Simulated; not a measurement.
## ZrO2 (Cubic zirconia, Fm-3m): pressure against volume, fitted and tested on a withheld row

The database entry behind the starting cell differs from later determinations by our own check (about 0.5 % short), so it need not match the best structure at ambient conditions.

System: ZrO2 (Cubic zirconia, Fm-3m), 2 O and 1 Zr in the cell. From the study “ZrO2 (Cubic zirconia, Fm-3m): zone-centre modes under pressure”.

Method: DFT PBE, scalar-relativistic, plane waves, PAW; PAW set soft_1. Settings shared by all rows: cutoff 420 eV, 8×8×8 k-mesh. Only the zone centre was solved, so an instability at another wavevector cannot show here.

Each row is one cell with its response, relaxed at fixed volume as far as symmetry leaves anything free; energies are extrapolated to zero smearing, and E0 is that at rest; shape and atoms are relaxed in each cell where symmetry leaves them free.

Results; the value marked ? is withheld:

| volume (Å³/atom) | pressure (GPa) |
| --- | --- |
| 10.042 | 31.01 |
| 10.265 | 23.44 |
| 10.488 | 16.63 |
| 10.712 | 10.50 |
| 10.935 | 4.98 |
| 11.046 | 2.43 |
| 11.158 | 0.00 |
| 11.381 | -4.48 |
| 11.604 | -8.52 |
| 11.827 | ? |

What pressure should the row at volume = 11.827 Å³/atom hold? Fit a suitable law to the other rows.

**Law.** The bulk modulus is B = −dP/d ln V, and it changes with volume, so the pressure is fitted as a parabola in u = ln(V/11.046). In symbols, P = c0 + c1 u + c2 u², with pressure in GPa.

**Fit.** Least squares on 9 rows gives c0 = 2.3999, c1 = -247.472 and c2 = 547.025.

| volume (Å³/atom) | u | computed | fit | computed − fit |
| --- | --- | --- | --- | --- |
| 10.042 | -0.095292 | 31.01 | 30.949 | 0.061 |
| 10.265 | -0.073328 | 23.44 | 23.488 | -0.048 |
| 10.488 | -0.051837 | 16.63 | 16.698 | -0.068 |
| 10.712 | -0.030704 | 10.50 | 10.514 | -0.014 |
| 10.935 | -0.0101 | 4.98 | 4.955 | 0.025 |
| 11.046 | 0 | 2.43 | 2.400 | 0.030 |
| 11.158 | 0.010088 | 0.00 | -0.041 | 0.041 |
| 11.381 | 0.029877 | -4.48 | -4.506 | 0.026 |
| 11.604 | 0.049281 | -8.52 | -8.467 | -0.053 |

At V = 11.046, where u = 0, the slope gives B = −dP/d ln V = 247 GPa. The fit crosses zero pressure at u = 0.00991, V = 11.16 Å³/atom.

**Prediction.** At volume = 11.827 Å³/atom, u = 0.068317, so the law predicts -11.954 GPa. The computed value is -12.15 GPa, 0.196 below the prediction (1.6 % of it). The row lies beyond the fitted rows, so this is an extrapolation. The miss is 4.5 times the rms residual of the fit, 0.044.

Wall times in the study that this comes from, which may hold more runs than are used here (PBE, ZrO2, 3 atoms, k-mesh 8×8×8, cutoff 420 eV), all on 4 threads of Intel Xeon Platinum 8581C at 2.30GHz (Emerald Rapids), shared host:

| run | runs | wall time |
| --- | --- | --- |
| cell relaxation | 2 | 1.3 to 1.8 s each |
| DFPT phonons and Raman tensors | 1 | 49 s |
| SCF | 9 | 0.27 to 2.2 s each |
| DFPT phonons | 9 | 3.6 to 6.9 s each |

[Hosts, paths, dates, database ids (printed as entryN), source tags and the programs' standing remarks are cut or masked in the printed files.]
